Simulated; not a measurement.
# Collinear magnetic orders of RbCo2Se2, part 2 of 3

Aim: find out whether RbCo2Se2 carries moments, and which collinear order costs least.

Plane-wave spin-polarised DFT; first run at PBEsol with U = 3.5 eV on Co d; each input names its own settings.

So far, largest site moment (μB): step 2 (run 1 (ferro ++)) 2.10.

## Step 3: Run 2 (antiferro +−)

Level of this step: PBEsol with U = 3.5 eV on Co d; plane-wave spin-polarised DFT, collinear, PAW, self-consistent single point; PAW set soft_1.

Now an order with opposed moments, at the same cutoff and smearing.

The shells start from the occupation matrices of the lowest run so far, in the hope that the orders share one orbital state.

input.yaml

```yaml
crystal:
  lattice:
    - [-1.958715, 1.958715, 6.976112]
    - [1.958715, -1.958715, 6.976112]
    - [1.958715, 1.958715, -6.976112]
  atoms:
    - { symbol: Rb, position: [0.0, 0.0, 0.0] }
    - { symbol: Co, position: [0.75, 0.25, 0.5], spin: 3.0 }
    - { symbol: Co, position: [0.25, 0.75, 0.5], spin: -3.0 }
    - { symbol: Se, position: [0.344085, 0.344085, 0.0] }
    - { symbol: Se, position: [0.655915, 0.655915, 0.0] }
magnetization:
  spin_polarized: true
kpoints:
  mp_grid: { grid: [10, 10, 10] }
hamiltonian:
  xc: pbesol
  hubbard:
    occupation_matrices:
      a1_more:
        matrix:
          - [0.9886, 0.0, 0.0, 0.0, 0.0]
          - [0.0, 0.9806, 0.0, 0.0, 0.0]
          - [0.0, 0.0, 0.9806, 0.0, 0.0]
          - [0.0, 0.0, 0.0, 0.9784, 0.0]
          - [0.0, 0.0, 0.0, 0.0, 0.9927]
      a1_less:
        matrix:
          - [0.9316, 0.0, 0.0, 0.0, 0.0]
          - [0.0, 0.3892, 0.0, 0.0, 0.0]
          - [0.0, 0.0, 0.3892, 0.0, 0.0]
          - [0.0, 0.0, 0.0, 0.9261, 0.0]
          - [0.0, 0.0, 0.0, 0.0, 0.1827]
      a2_more:
        matrix:
          - [0.9884, 0.0, 0.0, 0.0, 0.0]
          - [0.0, 0.982, 0.0, 0.0, 0.0]
          - [0.0, 0.0, 0.982, 0.0, 0.0]
          - [0.0, 0.0, 0.0, 0.9751, 0.0]
          - [0.0, 0.0, 0.0, 0.0, 0.9877]
      a2_less:
        matrix:
          - [0.9482, 0.0, 0.0, 0.0, 0.0]
          - [0.0, 0.1827, 0.0, 0.0, 0.0]
          - [0.0, 0.0, 0.1827, 0.0, 0.0]
          - [0.0, 0.0, 0.0, 0.8326, 0.0]
          - [0.0, 0.0, 0.0, 0.0, 0.7186]
    sites:
      - { site: 1, l: d, u_eff: 3.5, starting_ns: [{ spin: up, occupation_matrix: a1_more }, { spin: down, occupation_matrix: a1_less }] }
      - { site: 2, l: d, u_eff: 3.5, starting_ns: [{ spin: up, occupation_matrix: a2_less }, { spin: down, occupation_matrix: a2_more }] }
    projectors: ortho-atomic
  pseudopotentials: { kind: paw, paw: { folder: soft_1 }, xc_functional: pbe }
scf:
  occupations: { method: fermi_dirac, width: 0.05 }
  lower_state_search: "off"
checkpoint:
  write: ground.run
  compress: false
  write_wavefunctions: false
  write_every: 100000
output:
  write_density: true
  write_potential: true
  elf: true
  volumetric_format: npy
```

On the command line:

```bash
> dft run input.yaml --threads 4 --pin off --max-ram 8192MiB --backend cpu --events-out ev --progress --plain --runs-dir out
```

Numbers of over 12 decimals in the logs are rounded to 6 here.

The program printed:

```text
Warning: crystal.symmetry: narrowed to the stabiliser of the occupation matrices — unitary ops 8 → 8, anti-unitary 8 → 0; lowered by the specified shells (site 1, l: d), (site 2, l: d); largest admitted image defect 8.9e-16, smallest excluded 5.4e-1 — at a splitting's scale: the group the occupation matrices' own texture admits
[...]
Crystal: 5 atoms, lattice volume = 107.057 Å³
Basis set: ecut = 420 eV, 2139 PW (Γ), FFT grids on a1−a2, a2, a1+a3
Bands: 49, of which v1, the nominal top of the filled ones, is band 38 counted from 1 (37 counted from 0)
Symmetry: 8 space group operations
[...]
k-points: 102 of 1000 (time reversal used)
[...]
Starting moments: Σ|m| = 6 μB on 2 of 5 sites
Starting magnetic order: antiferromagnet; an inversion exchanges its spin sublattices: spin-degenerate at every k-point
[...]
SCF iter   1: F=—  HF=-24253.022349 eV  |F-HF|=—  |Δ(HF+E_count)|=         —  Δρ=1.37e-1 (↑1.37e-1 ↓1.33e-1)  dr2=3.74e1  dr2_m=8.67e0  M=0.144 μB ∫|m|=2.655 μB  β_m=0.30  ethr=3.10e-3  ⟨swp⟩=6.1  Hψ=37100  notcnv=0  defer=115
[...]
SCF iter  23: F=-24249.473005 eV  HF=-24249.473005 eV  |F-HF|=1.05e-8  |Δ(HF+E_count)|=   2.68e-7  Δρ=2.87e-6 (↑1.12e-6 ↓2.87e-6)  dr2=1.37e-8  dr2_m=1.14e-9  M=0.555 μB ∫|m|=4.049 μB  ethr=4.41e-11  ⟨swp⟩=1.2  Hψ=28234  notcnv=0
SCF 1 converged in 23 iterations: F = -24249.473005 eV  dr2 = 1.37e-8
[...]
SCF converged after 23 iterations
an eigenvalue changed by more than its tolerance at an iteration that met the thresholds in force, so the SCF went on 2 times, its first undamped step at iteration 21: the last check found none over its tolerance
Magnetization: 0.5547 μB (37.7773 up, 37.2227 down)
Absolute magnetization: 4.0441 μB (∫|ρ↑−ρ↓|, with the PAW one-centre terms)
[...]
Per-site moments (μB) at R_I (Å): [(0.00325759, 1.452874), (2.042134, 0.972637), (-1.573414, 0.972637), (0.041868, 0.972637), (0.041868, 0.972637)]
Free energy (F): -24249.473005 eV
[...]
Internal energy: -24249.456708 eV  (E = F + TS)
E sigma→0 (E₀):  -24249.464857 eV
Entropy (-TS):   -0.016297 eV (-3.259 meV/atom)
Fermi energy:    9.896765 eV
[...]
--- Specified on-site occupations, and those of the state reported ---
  electrons in the specified blocks: 15.5197 specified, 15.5838 found
  site 2 (l=d) ↑: largest change of an orbital's occupation 0.2440; electrons 2.8648 specified, 3.0970 found; spectral distance 0.1963
  site 2 (l=d) ↓: largest change of an orbital's occupation 0.0787; electrons 4.9152 specified, 4.7561 found; spectral distance 0.0853
[...]
--- Band table (eV; the first three rows and the last of 204) ---
  k-point 0 ↑: bands = [... 34 lower, 8.2517, 8.6117, 8.6117, 10.4727, 11.3322, 12.3245, 12.3245, 12.9077, ... 7 higher]
  k-point 1 ↑: bands = [... 34 lower, 8.0340, 8.4545, 8.6565, 10.4067, 11.6289, 11.9014, 12.4915, 13.5385, ... 7 higher]
  k-point 2 ↑: bands = [... 34 lower, 8.1016, 8.1839, 8.7391, 10.1278, 11.4157, 11.5818, 13.2443, 14.5786, ... 7 higher]
  k-point 101 ↓: bands = [... 34 lower, 8.5244, 8.5244, 8.9348, 11.0152, 11.6064, 11.6064, 12.5663, 12.8773, ... 7 higher]
Occupation matrices written to <dir>
```

Run time: 53 s. Hardware: 4 threads of Intel Xeon 6975P-C (Granite Rapids), shared host; peak memory 1.2 GiB; 3.2 min of CPU time.

Site moment by atom:

```csv
atom,site moment (μB)
Rb1,0.00
Co2,2.04
Co3,-1.57
Se4,0.04
Se5,0.04
```

The run ends ferrimagnetic, with moments up to 2.04 μB, 18.3 meV an atom above the first run in free energy.

Spin density in the ac plane of the conventional cell at fractional y = 0.000, with atoms of Rb and Co and Se within 0.2 Å of it.

Values in e/Å³, 24 rows by 14 columns, each cell a mean:
```
 0.0  0.0  0.0  0.0  0.0  0.0  0.0  0.0  0.0  0.0  0.0  0.0  0.0  0.0
 0.0  0.0  0.0  0.0  0.0  0.0  0.0  0.0  0.0  0.0  0.0  0.0  0.0  0.0
 0.0  0.0  0.0  0.0  0.0  0.0  0.0  0.0  0.0  0.0  0.0  0.0  0.0  0.0
 0.0  0.0  0.0  0.0  0.0  0.0  0.0  0.0  0.0  0.0  0.0  0.0  0.0  0.0
 0.0  0.0  0.0  0.0  0.0  0.1  0.1  0.1  0.1  0.1  0.0  0.0  0.0  0.0
 0.0  0.0  0.0  0.0  0.0  0.6  2.8  4.1  1.8  0.2  0.0  0.0  0.0  0.0
 0.0  0.0  0.0  0.0  0.0  0.5  1.7  2.3  1.1  0.2  0.0  0.0  0.0  0.0
 0.0  0.0  0.0  0.0  0.0  0.0  0.0  0.0  0.0  0.0  0.0  0.0  0.0  0.0
 0.0  0.0  0.0  0.0  0.0  0.0  0.0  0.0  0.0  0.0  0.0  0.0  0.0  0.0
 0.0  0.0  0.0  0.0  0.0  0.0  0.0  0.0  0.0  0.0  0.0  0.0  0.0  0.0
 0.0  0.0  0.0  0.0  0.0  0.0  0.0  0.0  0.0  0.0  0.0  0.0  0.0  0.0
 0.0  0.0  0.0  0.0  0.0  0.0  0.0  0.0  0.0  0.0  0.0  0.0  0.0  0.0
 0.0  0.0  0.0  0.0  0.0  0.0  0.0  0.0  0.0  0.0  0.0  0.0  0.0  0.0
 0.0  0.0  0.0  0.0  0.0  0.0  0.0  0.0  0.0  0.0  0.0  0.0  0.0  0.0
 0.0  0.0  0.0  0.0  0.0  0.0  0.0  0.0  0.0  0.0  0.0  0.0  0.0  0.0
 0.0  0.0  0.0  0.0  0.0  0.0  0.0  0.0  0.0  0.0  0.0  0.0  0.0  0.0
 0.0  0.0  0.0  0.0  0.0 -0.1 -0.1 -0.1 -0.1 -0.1  0.0  0.0  0.0  0.0
 0.0  0.0  0.0  0.0 -0.1 -0.5 -2.3 -3.4 -1.4 -0.2  0.0  0.0  0.0  0.0
 0.0  0.0  0.0  0.0 -0.1 -0.5 -1.5 -2.0 -1.0 -0.3 -0.1  0.0  0.0  0.0
 0.0  0.0  0.0  0.0  0.0 -0.1  0.0  0.0 -0.1 -0.1  0.0  0.0  0.0  0.0
 0.0  0.0  0.0  0.0  0.0  0.0  0.0  0.0  0.0  0.0  0.0  0.0  0.0  0.0
 0.0  0.0  0.0  0.0  0.0  0.0  0.0  0.0  0.0  0.0  0.0  0.0  0.0  0.0
 0.0  0.0  0.0  0.0  0.0  0.0  0.0  0.0  0.0  0.0  0.0  0.0  0.0  0.0
 0.0  0.0  0.0  0.0  0.0  0.0  0.0  0.0  0.0  0.0  0.0  0.0  0.0  0.0
```
Columns run along a (3.9 Å), rows up along c (14.0 Å), edges of the conventional cell, whose origin can differ from the input's. Atoms in or near the plane, at fractional coordinates: Rb at (0.00, 0.00), Co at (0.50, 0.75), Co at (0.50, 0.25), Se at (0.00, 0.34), Se at (0.00, 0.66).

Valence density in the ac plane of the conventional cell at fractional y = 0.000, with atoms of Rb and Co and Se within 0.2 Å of it. It is the smooth field of the valence electrons, not physical close to the nuclei.

Ten steps, logarithmic in the rise over the least value, from '0' (0 e/Å³) to '9' (42 e/Å³), each cell a mean:
```
33320000001233
22100000000112
00000000000000
00000000000000
00001233210000
00012589741000
21112578631112
86321122111247
97311000001258
32110000000122
00000000000000
00000000000000
00000000000000
11000000000001
43210000001124
97421000001259
64211233211235
11112589742111
00002578631000
00000112100000
00000000000000
00000000000000
22210000000122
33320000001233
```
Columns run along a (3.9 Å), rows up along c (14.0 Å), edges of the conventional cell, whose origin can differ from the input's. Atoms in or near the plane, at fractional coordinates: Rb at (0.00, 0.00), Co at (0.50, 0.75), Co at (0.50, 0.25), Se at (0.00, 0.34), Se at (0.00, 0.66).

ELF in the ac plane of the conventional cell at fractional y = 0.000, with atoms of Rb and Co and Se within 0.2 Å of it. It is the smooth field of the valence electrons, not physical close to the nuclei.

Ten even steps from '_' (0.01) to '@' (0.85), each cell a mean:
```
++%%@@@@++..______--##@@@@**
@@%%##==..__________::++##%%
....____________________....
______......::::......______
__........::----::::......__
--::::::--==**##++--::::::::
**##**==::--++**==----++**##
--++%%##++::::--::--**%%##==
--++%%%%##==::..::++%%%%##==
@@@@@@%%**--..__..==##@@@@@@
%%%%##++::________..--**##%%
::::..________________....::
==--::..______________::----
@@@@%%**--..______::==##%%@@
%%%%@@%%**--....::==##@@@@%%
::==##%%##==::::::++%%%%**--
++**%%##--::--==::::++####**
****++--::==**##++--::==++**
::::::..::--++**==::....::::
____........::--::......____
________............________
----..________________..::--
@@@@%%**::________..==##@@@@
--**@@@@**::______==%%@@%%==
```
Columns run along a (3.9 Å), rows up along c (14.0 Å), edges of the conventional cell, whose origin can differ from the input's. Atoms in or near the plane, at fractional coordinates: Rb at (0.00, 0.00), Co at (0.50, 0.75), Co at (0.50, 0.25), Se at (0.00, 0.34), Se at (0.00, 0.66).

## Step 4: Start 3: antiferro q=(0,0,1/2) +−+−

Wavevectors q are in fractions of the reciprocal vectors of the first cell as typed.

The shells start from the occupation matrices of the lowest run so far, in the hope that the orders share one orbital state.

This order needs a doubled cell of 10 atoms.

Edit input.yaml of step 3 so:

```diff
@@ -4,9 +4,14 @@
     - [1.958715, -1.958715, 6.976112]
-    - [1.958715, 1.958715, -6.976112]
+    - [3.91743, 3.91743, -13.952224]
   atoms:
     - { symbol: Rb, position: [0.0, 0.0, 0.0] }
-    - { symbol: Co, position: [0.75, 0.25, 0.5], spin: 3.0 }
-    - { symbol: Co, position: [0.25, 0.75, 0.5], spin: -3.0 }
+    - { symbol: Rb, position: [0.0, 0.0, 0.5] }
+    - { symbol: Co, position: [0.75, 0.25, 0.25], spin: 3.0 }
+    - { symbol: Co, position: [0.75, 0.25, 0.75], spin: -3.0 }
+    - { symbol: Co, position: [0.25, 0.75, 0.25], spin: 3.0 }
+    - { symbol: Co, position: [0.25, 0.75, 0.75], spin: -3.0 }
     - { symbol: Se, position: [0.344085, 0.344085, 0.0] }
+    - { symbol: Se, position: [0.344085, 0.344085, 0.5] }
     - { symbol: Se, position: [0.655915, 0.655915, 0.0] }
+    - { symbol: Se, position: [0.655915, 0.655915, 0.5] }
 magnetization:
@@ -14,3 +19,3 @@
 kpoints:
-  mp_grid: { grid: [10, 10, 10] }
+  mp_grid: { grid: [10, 10, 5] }
 hamiltonian:
@@ -48,4 +53,6 @@
     sites:
-      - { site: 1, l: d, u_eff: 3.5, starting_ns: [{ spin: up, occupation_matrix: a1_more }, { spin: down, occupation_matrix: a1_less }] }
-      - { site: 2, l: d, u_eff: 3.5, starting_ns: [{ spin: up, occupation_matrix: a2_less }, { spin: down, occupation_matrix: a2_more }] }
+      - { site: 2, l: d, u_eff: 3.5, starting_ns: [{ spin: up, occupation_matrix: a1_more }, { spin: down, occupation_matrix: a1_less }] }
+      - { site: 3, l: d, u_eff: 3.5, starting_ns: [{ spin: up, occupation_matrix: a1_less }, { spin: down, occupation_matrix: a1_more }] }
+      - { site: 4, l: d, u_eff: 3.5, starting_ns: [{ spin: up, occupation_matrix: a2_more }, { spin: down, occupation_matrix: a2_less }] }
+      - { site: 5, l: d, u_eff: 3.5, starting_ns: [{ spin: up, occupation_matrix: a2_less }, { spin: down, occupation_matrix: a2_more }] }
     projectors: ortho-atomic
@@ -60,6 +67 @@
   write_every: 100000
-output:
-  write_density: true
-  write_potential: true
-  elf: true
-  volumetric_format: npy
```

The program printed:

```text
Warning: crystal.symmetry: narrowed to the stabiliser of the occupation matrices — unitary ops 8 → 4, anti-unitary 8 → 4; lowered by the specified shells (site 2, l: d), (site 3, l: d), (site 4, l: d), (site 5, l: d); largest admitted image defect 8.9e-16, smallest excluded 5.4e-1 — at a splitting's scale: the group the occupation matrices' own texture admits
[...]
SCF iter  73: F=—  HF=-48499.319006 eV  |F-HF|=—  |Δ(HF+E_count)|=   3.41e-3  Δρ=3.60e-3 (↑3.60e-3 ↓3.60e-3)  dr2=4.94e-2  dr2_m=1.34e-2  M=0.000 μB ∫|m|=8.052 μB  ethr=5.07e-7  ⟨swp⟩=1.0  Hψ=24315  notcnv=0
Mixer restart at iter 73: flushing history
iteration 73: the SCF's residuals had fallen too slowly under its mixing. It goes on by minimising its free energy, and can end on another state than longer mixing would; under `scf.algorithm: density_mixing` no SCF does so, but by `scf.convergence.dm_fallback`
```

Wall time 5 min (4 threads); peak memory 4.6 GiB.

Residual by cycle:

cycle, log10 residual and a bar from the least value:
```
        1        1.9 ##############################
        8       -1.2 ##########
       14       -2.7 
       21       -2.5 ##
       27       -1.8 ######
       34       -2.6 #
       40       -1.0 ############
       47       -1.5 ########
       53       -1.2 ##########
       60       -2.0 #####
       66       -1.6 #######
       73       -1.3 #########
```

The run was cut off at its time limit.

After 73 cycles the residual stands at 0.049.

## Step 5: Run 4 (antiferro q=(0,1/2,0) +−+−)

The density is converged from the given moments; the state reached depends on that start.

To compare like with like, the orbital state of the lowest run so far is carried over.

The cell is doubled to 10 atoms to hold this order.

input.yaml, the sections that differ from step 4:

```yaml
crystal:
  lattice:
    - [-1.958715, 1.958715, 6.976112]
    - [3.91743, -3.91743, 13.952224]
    - [1.958715, 1.958715, -6.976112]
  atoms:
    - { symbol: Rb, position: [0.0, 0.0, 0.0] }
    - { symbol: Rb, position: [0.0, 0.5, 0.0] }
    - { symbol: Co, position: [0.75, 0.125, 0.5], spin: 3.0 }
    - { symbol: Co, position: [0.75, 0.625, 0.5], spin: -3.0 }
    - { symbol: Co, position: [0.25, 0.375, 0.5], spin: 3.0 }
    - { symbol: Co, position: [0.25, 0.875, 0.5], spin: -3.0 }
    - { symbol: Se, position: [0.344085, 0.1720425, 0.0] }
    - { symbol: Se, position: [0.344085, 0.6720425, 0.0] }
    - { symbol: Se, position: [0.655915, 0.3279575, 0.0] }
    - { symbol: Se, position: [0.655915, 0.8279575, 0.0] }
kpoints:
  mp_grid: { grid: [10, 5, 10] }
# magnetization, hamiltonian, scf, checkpoint: as in step 4
```

The program printed:

```text
[...]
Crystal: 10 atoms, lattice volume = 214.114 Å³
Basis set: ecut = 420 eV, 4229 PW (Γ), FFT grids on a1+a3, a2+2a3, a3
Bands: 98, of which v1, the nominal top of the filled ones, is band 75 counted from 1 (74 counted from 0)
Symmetry: 2 space group operations
k-points: 141 of 500 (time reversal used)
[...]
Free energy (F): -48499.425137 eV
[...]
Internal energy: -48499.423126 eV  (E = F + TS)
E sigma→0 (E₀):  -48499.424131 eV
Entropy (-TS):   -0.002011 eV (-0.201 meV/atom)
Fermi energy:    10.049159 eV
[...]
--- Specified on-site occupations, and those of the state reported ---
  electrons in the specified blocks: 31.0394 specified, 31.0434 found
[...]
Occupation matrices written to <dir>
[key lines of the parts left out:]
SCF converged after 46 iterations
Magnetization: 0.0000 μB (75.0000 up, 75.0000 down)
```

It took 3.2 min on 4 threads; peak memory 3.9 GiB; 13 min of CPU time.

The program warns that the typed orbital occupations were not kept in this run.

The run ends antiferromagnetic, with moments up to 2.09 μB, 29.6 meV an atom below the first run in free energy.

[end of part 2 of 3]

[Logs and program files are shortened in this print: banners, set-up blocks, solver, clock and traceback lines can be left out without a mark of their own.]

[Logs are printed without paths, hosts, clocks, repeated set-up lines and the standing remarks that a program may print on its own settings, such as how far it seeks lower states.]

[Hosts, paths, dates, database ids (printed as entryN), source tags and the programs' standing remarks are cut or masked in the printed files.]

[Where a cell is said to come from a database of computed structures, the database is the Materials Project.]
